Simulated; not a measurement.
Entries from a set of simulations; values are calculated unless marked as measured.

```cif
data_lif
_symmetry_space_group_name_H-M 'Fm-3m'
_symmetry_Int_Tables_number 225
_cell_length_a 4.0280
_cell_length_b 4.0280
_cell_length_c 4.0280
_cell_angle_alpha 90.000
_cell_angle_beta 90.000
_cell_angle_gamma 90.000
_cell_volume 65.35
loop_
_atom_site_label
_atom_site_type_symbol
_atom_site_symmetry_multiplicity
_atom_site_Wyckoff_symbol
_atom_site_fract_x
_atom_site_fract_y
_atom_site_fract_z
_atom_site_occupancy
Li1 Li 4 a 0.00000 0.00000 0.00000 1
F1 F 4 b 0.50000 0.00000 0.00000 1
_calc_subject 'Intervalley and intravalley deformation potentials of LiF (Griceite)'
_calc_method 'DFT LDA, scalar-relativistic, plane waves, norm-conserving pseudopotentials'
_calc_program 'unnamed code'
_calc_settings_of_one_run 'cutoff 1142.88 eV, 12×12×12 k-mesh, Fermi-Dirac occupations, smearing width 0.03 eV, window half width 5.43 eV'
_calc_cost '3 runs, 3.5 min in all on 4 threads of Arm Neoverse N1, shared host (the runs of this entry)'
_calc_notes 'The cell is held at the given size, where this functional leaves a pressure of -6.6 GPa; gaps, masses and elastic constants belong to that cell.'
_calc_valence_band_from_gamma_l_at_0p17_to_gamma_k_at_0p22_optical_mode_at_616_cm_minus1 '|D| = 39.8 eV/Å, |g| = 1290 meV'
_calc_valence_band_between_equivalent_gamma_k_at_0p22_valleys_optical_mode_at_579_cm_minus1 '|D| = 18 eV/Å, |g| = 603 meV'
_calc_valence_band_between_equivalent_gamma_k_at_0p22_valleys_optical_mode_at_609_cm_minus1 '|D| = 17.1 eV/Å, |g| = 559 meV'
_calc_valence_band_from_gamma_l_at_0p17_to_gamma_k_at_0p22_optical_mode_at_600_cm_minus1 '|D| = 12 eV/Å, |g| = 395 meV'
_calc_valence_band_between_equivalent_gamma_k_at_0p22_valleys_optical_mode_at_592_cm_minus1 '|D| = 10.4 eV/Å, |g| = 346 meV'
_calc_valence_band_between_equivalent_gamma_k_at_0p22_valleys_acoustic_mode_at_234_cm_minus1 '|D| = 1.36 eV/Å, |g| = 71.9 meV'
```

[Launcher and loader lines and one remark on files are left out of these logs.]

[Logs are printed without paths, hosts, clocks, repeated set-up lines and the standing remarks that a program may print on its own settings, such as how far it seeks lower states.]

[Hosts, paths, dates, database ids (printed as entryN), source tags and the programs' standing remarks are cut or masked in the printed files.]
